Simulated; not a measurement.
# Sb (R-3m, 2 atoms in the cell): energy less the reference against volume, fitted and tested on a withheld row

System: Sb (R-3m, 2 atoms in the cell), 2 Sb in the cell. From the study “Sb (R-3m, 2 atoms in the cell): zone-centre modes under pressure”.

Method: DFT PBEsol, scalar-relativistic, plane waves, PAW; PAW set soft_1. Settings shared by all rows: cutoff 420 eV, 12×12×12 k-mesh. Spin-orbit coupling is left out, which can matter for the heavy elements here. The PAW files were made for PBE; the program adapts parts of them to the functional of the run, but their partial waves stay those of PBE, an approximation that was not tested in this session. Only the zone centre was solved, so an instability at another wavevector cannot show here.

Each row is one cell with its response, relaxed at fixed volume as far as symmetry leaves anything free; energies are extrapolated to zero smearing, and E0 is that at rest; shape and atoms are relaxed in each cell where symmetry leaves them free; all runs use 12×12×12 k points and Methfessel-Paxton smearing of 0.2 eV.

Computed values, one withheld:

```csv
volume (Å³/atom),energy less the reference (meV/atom)
26.856,50.16
27.453,30.65
28.05,16.51
28.647,7.04
29.243,1.69
29.542,?
29.84,0.00
30.437,1.51
31.034,5.83
31.631,12.53
```

What energy less the reference should the row at volume = 29.542 Å³/atom hold? Fit a suitable law to the other rows.

**Law.** Energy against volume follows the Birch–Murnaghan form, which is a polynomial in the Eulerian strain: third order, a cubic in t = (V/29.542)^(−2/3) − 1. In symbols, E = c0 + c1 t + c2 t² + c3 t³, with energy less the reference in meV/atom.

**Fit.** Least squares on 9 rows gives c0 = 0.43742, c1 = 124.648, c2 = 9208.49 and c3 = 6749.76.

```csv
volume (Å³/atom),t,computed,fit,computed − fit
26.856,0.065612,50.16,50.164,-0.004
27.453,0.050107,30.65,30.652,-0.002
28.05,0.035153,16.51,16.492,0.018
28.647,0.020721,7.04,7.034,0.006
29.243,0.0068049,1.69,1.714,-0.024
29.84,-0.0066689,0.00,0.014,-0.014
30.437,-0.019701,1.51,1.504,0.006
31.034,-0.032313,5.83,5.797,0.033
31.631,-0.044528,12.53,12.549,-0.019
```

The slope vanishes at t = -0.006819, so the minimum lies at V = 29.542 × (1 + t)^(−3/2) = 29.85 Å³/atom. There B = V d²E/dV² = (4/9)(1 + t)² (d²E/dt²) / V = 42.7 GPa.

**Prediction.** At volume = 29.542 Å³/atom, t = 0, so the law predicts 0.437 meV/atom. The computed value is 0.42 meV/atom, 0.017 below the prediction. The row lies between fitted rows, so this is an interpolation. The miss is about equal to the rms residual of the fit, 0.017.

Measured cost of this study's runs, whether or not they are used above (PBEsol, Sb, 2 atoms, k-mesh 12×12×12, cutoff 420 eV), all on 4 threads of Intel Xeon at 2.60GHz (Ice Lake), shared host:

| run | runs | wall time |
| --- | --- | --- |
| cell relaxation | 11 | 8.8 to 15 s each |
| DFPT phonons | 10 | 25 to 28 s each |

[Logs are printed without paths, hosts, clocks, repeated set-up lines and the standing remarks that a program may print on its own settings, such as how far it seeks lower states.]

[Hosts, paths, dates, database ids (printed as entryN), source tags and the programs' standing remarks are cut or masked in the printed files.]
